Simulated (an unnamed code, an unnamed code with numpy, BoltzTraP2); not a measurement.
**AgCl (Chlorargyrite): polar coupling, polarons and model mobilities**

Wanted: Fröhlich constants, polaron energies and a first estimate of mobilities in AgCl (Chlorargyrite). The cell was relaxed beforehand at this level; its volume lies 6.2 % under that of the starting entry.

Method: DFT LDA, scalar-relativistic, plane waves, PAW, in the unnamed code.

The database entry behind the starting cell differs from later determinations by our own check (an axis about 1.4 % short against later determinations), so it need not match the best structure at ambient conditions.

**1. Starting point**

Symmetry: Fm-3m, No. 225, cubic system. The conventional cell has a = 5.354 Å, b = 5.354 Å, c = 5.354 Å, α = 90.00°, β = 90.00°, γ = 90.00°. Ag has 6 Cl at 2.68 Å nearest. Nearest to Cl lie 6 Ag at 2.68 Å. Farther neighbours and most contacts between anions are not listed.

Structure file:

```cif
data_structure
_symmetry_space_group_name_H-M 'Fm-3m'
_symmetry_Int_Tables_number 225
_cell_length_a 5.3541
_cell_length_b 5.3541
_cell_length_c 5.3541
_cell_angle_alpha 90.000
_cell_angle_beta 90.000
_cell_angle_gamma 90.000
_cell_volume 153.49
loop_
_atom_site_label
_atom_site_type_symbol
_atom_site_symmetry_multiplicity
_atom_site_Wyckoff_symbol
_atom_site_fract_x
_atom_site_fract_y
_atom_site_fract_z
_atom_site_occupancy
Ag1 Ag 4 a 0.00000 0.00000 0.00000 1
Cl1 Cl 4 b 0.50000 0.00000 0.00000 1
```

**2. Tighter thresholds**

The runs that follow take small differences, which need a base closer to rest than an ordinary relaxation gives.

input.yaml reads:

```yaml
crystal:
  lattice:
    - [0.0, 2.6770675491, 2.6770675491]
    - [2.6770675491, 0.0, 2.6770675491]
    - [2.6770675491, 2.6770675491, 0.0]
  atoms:
    - { symbol: Ag, position: [0.0, 0.0, 0.0] }
    - { symbol: Cl, position: [0.5, 0.5, 0.5] }
kpoints:
  mp_grid: { grid: [8, 8, 8] }
hamiltonian:
  xc: lda
scf:
  occupations: { method: fixed }
output:
  forces: true
  stress: true
  eigenvalues: true
relax:
  adjacent_minimum: "off"
  f_tol: 0.001
  max_steps: 60
  cell: { stress_tol: 0.01 }
```

The run is started by

```
$ dft run input.yaml --threads 2 --pin off --max-ram 5120MiB --backend cpu --events-out ev --progress --plain --runs-dir out
```

Numbers of over 12 decimals in the logs are rounded to 6 here.

The log of the run:

```text
Engine: dft, aarch64-unknown-linux-gnu
Pseudopotentials: kind: paw
Pseudopotential: Ag, paw, valence charge 19, recommended cutoff 420 eV (normal), Ag.paw
Pseudopotential: Cl, paw, valence charge 7, recommended cutoff 420 eV (normal), Cl.paw
Functional definition: SPW92
  exchange = slater_x
  correlation = pw_c
Crystal: 2 atoms, lattice volume = 38.371 Å³
Basis set: ecut = 420 eV, 749 PW (Γ)
[...]
--- Relaxed structure (1 steps of the walk, 1 accepted, 1 SCFs on fresh bases) ---
  F+E_penalty+E_count = -8502.92785996 eV   max|allowed force component| = 4.700e-30 eV/Å   (the final SCF, on the basis selected at the relaxed cell)
  cell:  # Å, volume = 38.3714 Å³
    - [0.0, 2.6770675491, 2.6770675491]
    - [2.6770675491, 0.0, 2.6770675491]
    - [2.6770675491, 2.6770675491, 0.0]
  atoms:
    - { symbol: Ag, position: [0.0, 0.0, 0.0] }
    - { symbol: Cl, position: [0.5, 0.5, 0.5] }
[key lines of the parts left out:]
SCF converged after 5 iterations
Free energy (F): -8502.927860 eV
Fermi energy:    9.695937 eV
P = ⅓ Tr σ = 0.0025 GPa (0.025 kbar)
```

It took 1.3 s on 2 threads of Arm Neoverse V2, shared host; peak memory 0.29 GiB; 2.4 s of CPU time.

Little changed from the start: no atom moved by 0.005 Å and no cell edge by 0.1 %.

Numbers from this step:

* free energy: -8502.9279 eV
* pressure: 0.002508 GPa
* energy per atom: -4251.4639 eV
* volume per atom: 19.19 Å³
* VBM k: 0, 0, -0.5
* CBM k: 0, 0, 0
* gap on the ground-state mesh: 0.6267 eV
* direct gap on the ground-state mesh: 3.340 eV

**3. Effective masses**

Central differences along 13 directions give the curvature at each extremum. Two step lengths are used, which the caption names.

input.yaml, the sections that differ from step 2:

```yaml
scf:
  occupations: { method: gaussian, width: 0.01 }
  n_extra_bands: 8
output:
  eigenvalues: true
  eigenstates:
    kpoints:
      - [0.0, 0.0, 0.0]
      - [0.0, 0.003408548, 0.003408548]
      - [0.003408548, 0.0, 0.003408548]
      - [0.003408548, 0.003408548, 0.0]
      - [0.002410208, 0.002410208, 0.004820415]
      - [-0.002410208, 0.002410208, 0.0]
      - [0.002410208, 0.004820415, 0.002410208]
      - [-0.002410208, 0.0, 0.002410208]
      [... 98 more points cut here ...]
checkpoint:
  read: start.run
  write: ck
  compress: false
  write_wavefunctions: false
  write_every: 100000
# crystal, kpoints, hamiltonian: as in step 2
# relax: removed
```

The log of the run:

```text
[...]
Crystal: 2 atoms, lattice volume = 38.371 Å³
Basis set: ecut = 420 eV, 749 PW (Γ)
Bands: 21, of which v1, the nominal top of the filled ones, is band 13 counted from 1 (12 counted from 0)
Symmetry: 48 space group operations
[...]
k-points: 29 of 512
[...]
--- Band table (eV; the first three rows and the last of 29) ---
  k-point 0: bands = [... 9 lower, 6.7387, 6.9417, 6.9417, 6.9417, 10.3226, 20.2021, 20.2021, 20.2021, ... 4 higher]
  k-point 1: bands = [... 9 lower, 6.7643, 7.0743, 7.7911, 7.7911, 11.1309, 18.8146, 19.9095, 19.9095, ... 4 higher]
  k-point 2: bands = [... 9 lower, 6.9319, 7.2501, 8.7041, 8.7041, 12.5233, 17.2198, 18.5602, 18.5602, ... 4 higher]
  k-point 28: bands = [... 9 lower, 7.2824, 7.3411, 7.3763, 8.1651, 13.8171, 17.3519, 17.3519, 17.4719, ... 4 higher]
[key lines of the parts left out:]
SCF converged after 2 iterations
Free energy (F): -8502.927860 eV
Fermi energy:    10.009440 eV
```

Run time: 2.2 s. Hardware: 2 threads; peak memory 0.28 GiB; 3.7 s of CPU time.

Numbers from this step:

```yaml
gap: 0.6267 eV
least_direct_gap_at_the_extrema: 3.381 eV
```

Principal masses from central differences at 0.008 and 0.03 1/Å; none where several bands meet, where no mass tensor could be fitted or where the gap at the point is too small for a parabola. Band extrema:

| band | point | k1 | k2 | k3 | valleys in the zone | degeneracy | E - E_VBM (eV) | direct gap there (eV) | m1 (m_e) | m2 (m_e) | m3 (m_e) | DOS mass of one valley (m_e) | conductivity mass (m_e) | non-parabolicity (1/eV) |
| --- | --- | --- | --- | --- | --- | --- | --- | --- | --- | --- | --- | --- | --- | --- |
| conduction | Γ | 0 | 0 | 0 | 1 | 1 | 0.6267 | 3.381 | 0.245 | 0.245 | 0.245 | 0.245 | 0.245 | - |
| valence | L | 0 | 0 | -0.5 | 4 | 2 | 0 | 3.652 | - | - | - | - | - | - |

The refined gap is 0.627 eV, within a few meV of the value on the ground-state mesh.

**4. Deformation potentials**

Levels of different cells share no zero. Differences between bands need none; single edges are taken against the potential at the nuclei and a deep semicore band.

This step: DFT LDA, scalar-relativistic, plane waves, PAW (unnamed code with numpy post-processing).

This step gave:

| Property | Result |
| --- | --- |
| bulk modulus | 69.5 GPa |
| conduction volume potential | -4.35 eV, from the deepest semicore band |
| valence volume potential | -3.951 eV, from the deepest semicore band |
| C11 | 97.7 GPa |
| C12 | 55.4 GPa |
| C44 | 4.5 GPa |
| effective acoustic potentials | 4.35 eV, electrons, as the scattering model takes them: the volume part, with a shear part where a uniaxial potential or b and d were obtained; below cubic symmetry the r.m.s. over the strain directions that were run, each counted once |
| volume deformation potential of the gap | -0.399 eV, dE_gap/dlnV |
| pressure coefficient of the gap | 5.7 meV/GPa |

Central differences at +-0.005; hydro per unit volume strain; trig: xy = yz = xz; mean over a degenerate set; potential at the nuclei: smooth potential under a Gaussian of 0.2 Å, mean over atoms; neither reference gives absolute potentials. Deformation, by row:

| strain | band | point | kx (Å⁻¹) | ky (Å⁻¹) | kz (Å⁻¹) | dE/d(strain), from the electrostatic potential at the nuclei (eV) | the same from the deepest semicore band (eV) | lowest branch less the mean (eV) | highest branch less the mean (eV) |
| --- | --- | --- | --- | --- | --- | --- | --- | --- | --- |
| hydro | conduction | Γ | 0 | 0 | 0 | -4.495 | -4.35 | - | - |
| hydro | valence | L | -0.587 | 0.587 | -0.587 | -4.096 | -3.951 | 0 | 0 |
| zz | conduction | Γ | 0 | 0 | 0 | -4.498 | -4.353 | - | - |
| zz | valence | L | -0.587 | 0.587 | -0.587 | -4.097 | -3.952 | -3.568 | 3.568 |
| trig | conduction | Γ | 0 | 0 | 0 | 0.003 | 0 | - | - |
| trig | valence | L | -0.587 | 0.587 | -0.587 | 0.915 | 0.911 | -2.523 | 2.523 |
| trig | valence | L | -0.587 | -0.587 | -0.587 | -2.728 | -2.731 | 0 | 0 |

One per cent more volume, by uniform scaling, moves the gap of 0.63 eV by -4 meV.

**5. Linear response at Γ**

Polar scattering is set by the two dielectric constants and the longitudinal optical modes, which linear response at the zone centre gives.

This step: DFT LDA, scalar-relativistic, plane waves, PAW (unnamed code).

input.yaml, the sections that differ from step 3:

```yaml
scf:
  occupations: { method: fixed }
output:
  eigenvalues: true
phonons:
  method: dfpt
  dielectric: true
  rigid_motions: translations
# crystal, kpoints, hamiltonian: as in step 3
# checkpoint: removed
```

The log of the run:

```text
[...]
Crystal: 2 atoms, lattice volume = 38.371 Å³
Basis set: ecut = 420 eV, 749 PW (Γ), exchange–correlation on 54×54×54 points (8 copies of the dense FFT grid, shifted against one another)
Bands: 17, of which v1, the nominal top of the filled ones, is band 13 counted from 1 (12 counted from 0)
Symmetry: 48 space group operations
k-points: 59 of 512 (irreducible under 8 space group operations, time reversal used)
[...]
optical modes at Γ + LO–TO along q̂ = [1.0000, 0.0000, 0.0000]:
      ω (cm⁻¹)  modes    IR ((D/Å)²/amu)
[...]
optical modes at Γ + LO–TO along q̂ = [0.0000, 1.0000, 0.0000]:
      ω (cm⁻¹)  modes    IR ((D/Å)²/amu)
        129.91      2             3.4590
        182.41      1             1.7295
  optical modes at Γ + LO–TO along q̂ = [0.0000, 0.0000, 1.0000]:
      ω (cm⁻¹)  modes    IR ((D/Å)²/amu)
        129.91      2             3.4590
        182.41      1             1.7295
[key lines of the parts left out:]
SCF converged after 7 iterations
Free energy (F): -8502.927860 eV
Fermi energy:    9.695939 eV
```

Run time: 20 s. Hardware: 2 threads; peak memory 0.46 GiB; 38 s of CPU time.

This step gave:

```yaml
gamma_frequencies: 0, 0, 0, 129.9, 129.9, 129.9 cm⁻¹ (negative: imaginary), no LO-TO term
point_group: m-3m
```

ε∞:

```
5.86 0.00 0.00
0.00 5.86 0.00
0.00 0.00 5.86
```

ε₀ (ions relaxed, fixed cell):

```
11.56  0.00  0.00
 0.00 11.56  0.00
 0.00  0.00 11.56
```

Born charge (rows field, columns displacement) (e), principal values of the symmetric part by kind of site:

| atom | atoms with these values | low | middle | high | mean |
| --- | --- | --- | --- | --- | --- |
| Ag1 | 1 | 1.41 | 1.41 | 1.41 | 1.41 |
| Cl2 | 1 | -1.41 | -1.41 | -1.41 | -1.41 |

In full for Ag1:

```
1.41 0.00 0.00
0.00 1.41 0.00
0.00 0.00 1.41
```

Transverse modes. Infrared lines, with heights relative to the strongest:

| position (cm⁻¹) | label | IR intensity ((D/A)^2/amu), degenerate modes summed, relative |
| --- | --- | --- |
| 130 | T1u | 100 |

No LO-TO term; unit eigenvectors of the mass-weighted matrix. The modes at Γ (shares of kinetic energy by element, %):

| mode | frequency (cm⁻¹) | symmetry | Ag % | Cl % |
| --- | --- | --- | --- | --- |
| 1 | 0.0 | T1u | 75 | 25 |
| 2 | 0.0 | T1u | 75 | 25 |
| 3 | 0.0 | T1u | 75 | 25 |
| 4 | 129.9 | T1u | 25 | 75 |
| 5 | 129.9 | T1u | 25 | 75 |
| 6 | 129.9 | T1u | 25 | 75 |

Displacements in mode 6 (129.9 cm⁻¹), the largest set to 1:
```
Ag1  0.00  0.00 -0.33
Cl2  0.00  0.00  1.00
```

The ions raise the dielectric constant from 5.86 to 11.6, as means over the axes. At Γ itself the modes leave out the LO-TO term; with it the longitudinal polar modes lie above their transverse partners.

**6. Models fed with these numbers**

The masses and dielectric data now enter closed formulas: Feynman's polaron for polar coupling, and, with the potentials and the stiffness, relaxation times for acoustic, polar and impurity scattering.

This step: DFT LDA, scalar-relativistic, plane waves, PAW (unnamed code with numpy post-processing).

Numbers from this step:

```yaml
electron_hydrogenic_level: 24.9 meV, effective-mass donor or acceptor, conductivity mass and static constant
electron_bohr_radius: 25 Å
hole_hydrogenic_level: 65.6 meV, effective-mass donor or acceptor, conductivity mass and static constant
hole_bohr_radius: 9.5 Å
froehlich_estimate_of_the_gap_shift: -76.4 meV, zero-point, weak-coupling estimate
wannier_exciton_binding: 70.2, 18.1 meV, with eps_inf and with eps_static
```

Parabolic valleys; elastic rates added, polar scattering with in-scattering (Rode's ladder). Electrons at 300 K, model:

| n = N_ionised (cm^-3) | mobility (cm²/Vs) | \|S\| (uV/K) | conductivity (S/cm) | power factor (uW/cm K²) |
| --- | --- | --- | --- | --- |
| 1.00e15 | 161 | 905 | 0.0258 | 0.0212 |
| 1.00e16 | 160 | 707 | 0.256 | 0.128 |
| 1.00e17 | 154 | 514 | 2.46 | 0.649 |
| 1.00e18 | 139 | 328 | 22.3 | 2.4 |
| 1.00e19 | 137 | 155 | 219 | 5.29 |
| 1.00e20 | 153 | 45 | 2440 | 4.9 |

Parabolic valleys; elastic rates added, polar scattering with in-scattering (Rode's ladder). Holes at 300 K, model:

| n = N_ionised (cm^-3) | mobility (cm²/Vs) | \|S\| (uV/K) | conductivity (S/cm) | power factor (uW/cm K²) |
| --- | --- | --- | --- | --- |
| 1.00e15 | 24.9 | 1297 | 0.00398 | 0.00671 |
| 1.00e16 | 24.8 | 1099 | 0.0398 | 0.048 |
| 1.00e17 | 24.5 | 902 | 0.392 | 0.319 |
| 1.00e18 | 23.2 | 709 | 3.71 | 1.87 |
| 1.00e19 | 20.5 | 519 | 32.9 | 8.87 |
| 1.00e20 | 19.9 | 317 | 318 | 32.1 |

Isotropic Froehlich model, one effective LO mode; binding, v, w, mass and radius near 0 K, while the mobility takes v and w at 300 K. Polarons, by row:

| carrier | Froehlich alpha | alpha hw (meV) | Feynman binding energy (meV) | v | w | model mass v²/w² (band masses) | radius (Å) | Hellwarth mobility at 300 K (cm²/Vs) |
| --- | --- | --- | --- | --- | --- | --- | --- | --- |
| electron | 1.02 | 23.1 | 23.5 | 3.06 | 2.81 | 1.18 | 65.9 | 130 |
| hole | 2.36 | 53.3 | 55.4 | 3.26 | 2.61 | 1.55 | 18.2 | 16.7 |

300 K, model. The mobility by carriers; values in cm²/Vs:

| carriers (cm^-3) | electron, mobility | hole, mobility |
| --- | --- | --- |
| 1.0e15 | 161 | 24.9 |
| 1.0e16 | 160 | 24.8 |
| 1.0e17 | 154 | 24.5 |
| 1.0e18 | 139 | 23.2 |
| 1.0e19 | 137 | 20.5 |
| 1.0e20 | 153 | 19.9 |

Models at n = N_ionised = 1e16 cm^-3; no intervalley or optical deformation scattering. Electron mobility against temperature; values in cm²/Vs:

| temperature (K) | Hellwarth polaron | acoustic | polar optical | impurity | total |
| --- | --- | --- | --- | --- | --- |
| 100 | 488 | 47500 | 1310 | 17800 | 1040 |
| 150 | 254 | 25900 | 455 | 28100 | 418 |
| 200 | 183 | 16800 | 269 | 39300 | 257 |
| 300 | 130 | 9160 | 165 | 63900 | 160 |
| 400 | 107 | 5950 | 131 | 91100 | 127 |
| 500 | 93.5 | 4260 | 113 | 1.2e5 | 109 |
| 700 | 77.8 | 2570 | 93.8 | 1.8e5 | 89.2 |

Models at n = N_ionised = 1e16 cm^-3; no intervalley or optical deformation scattering. Table of hole mobility by temperature; values in cm²/Vs:

| temperature (K) | Hellwarth polaron | acoustic | polar optical | impurity | total |
| --- | --- | --- | --- | --- | --- |
| 100 | 58.1 | 1780 | 216 | 11700 | 178 |
| 150 | 30.7 | 967 | 74.9 | 19100 | 67.8 |
| 200 | 22.6 | 628 | 44.3 | 27300 | 40.9 |
| 300 | 16.7 | 342 | 27.1 | 45600 | 24.8 |
| 400 | 14.1 | 222 | 21.5 | 65900 | 19.2 |
| 500 | 12.7 | 159 | 18.6 | 88000 | 16.2 |
| 700 | 10.9 | 95.9 | 15.4 | 1.4e5 | 12.7 |

Formulas: α = (e²/4πε₀ħ)(1/ε∞ − 1/ε₀)√(m/2ħω) with the density-of-states mass of one valley; Feynman's variational v and w at temperature (Ōsaka), with Hellwarth's mobility on the conductivity mass; acoustic rate ∝ D² kT g(E)/C; Brooks–Herring impurities; elastic rates added at each energy, and the polar term solved with its in-scattering on Rode's ladder of energies E ± ħω; hydrogenic level 13.6 eV · m/ε₀² on the conductivity mass. The relaxation-time rows were computed again from the same inputs, since a first pass had left out the in-scattering and read low.

The models took:

| Property | Result |
| --- | --- |
| masses from | DFT LDA, scalar-relativistic, plane waves, PAW  |
| coupling from | DFT LDA, scalar-relativistic, plane waves, PAW  |
| ε∞ | 5.863  |
| ε static | 11.56  |
| LO energy | 22.62 meV, effective (Hellwarth-Biaggio B) |
| longitudinal modulus | 84.3 GPa |
| potential reference | deepest semicore band  |
| electron DOS mass | 0.245 m_e, one valley and band |
| electron conductivity mass | 0.245 m_e |
| electron valleys or bands | 1  |
| electron deformation potential | 4.35 eV (0.5 at least) |
| hole DOS mass | 1.31 m_e, one valley and band |
| hole conductivity mass | 0.644 m_e |
| hole valleys or bands | 8  |
| hole deformation potential | 3.95 eV (0.5 at least) |

**7. Outcome**

```
electron polaron                           : α = 1.02, binding 23.5 meV, Hellwarth mobility (polar modes) 130 cm²/Vs at 300 K
hole polaron                               : α = 2.36, binding 55.4 meV, Hellwarth mobility (polar modes) 16.7 cm²/Vs at 300 K
electron mobility, model, 300 K, 1e17 cm⁻³ : 154 cm²/Vs
hole mobility, model, 300 K, 1e17 cm⁻³     : 24.5 cm²/Vs
electron hydrogenic level                  : 24.9 meV, effective-mass donor or acceptor, conductivity mass and static constant
electron bohr radius                       : 25 Å
hole hydrogenic level                      : 65.6 meV, effective-mass donor or acceptor, conductivity mass and static constant
hole bohr radius                           : 9.5 Å
Fröhlich estimate of the gap shift         : -76.4 meV, zero-point, weak-coupling estimate
Wannier exciton binding                    : 70.2, 18.1 meV, with eps_inf and with eps_static
```

What this shows: The relaxation-time mobilities include in-scattering, computed again from the inputs after a first pass without it. Both carriers couple with intermediate strength, and form large polarons of raised mass. The continuum model cannot tell whether a carrier traps itself on a few atoms, as holes do in many halides and oxides. Two models stand side by side: the polaron model dresses the carrier and counts polar modes alone, while the relaxation-time model keeps the bare mass and adds acoustic and impurity scattering, so their mobilities need not agree. Hellwarth's formula also reads low where kT is well under the phonon energy, by about 3kT/2ħω. For electrons at 300 K and 1e16 cm⁻³ the polar optical scattering limits the model's mobility. For holes at 300 K and 1e16 cm⁻³ the polar optical scattering limits the model's mobility. These are closed-form models on parabolic, isotropic bands, good for trends. They leave out intervalley, optical deformation and piezoelectric scattering, so where polar coupling is weak the mobilities can be several times too high, for holes up to ten times. Semilocal functionals usually give gaps that are too small, and light masses that are too light along with them. Spin–orbit coupling is left out, which can shift and split bands of the heavier elements.

[Launcher and loader lines and one remark on files are left out of these logs.]

[Logs are printed without paths, hosts, clocks, repeated set-up lines and the standing remarks that a program may print on its own settings, such as how far it seeks lower states.]

[Hosts, paths, dates, database ids (printed as entryN), source tags and the programs' standing remarks are cut or masked in the printed files.]
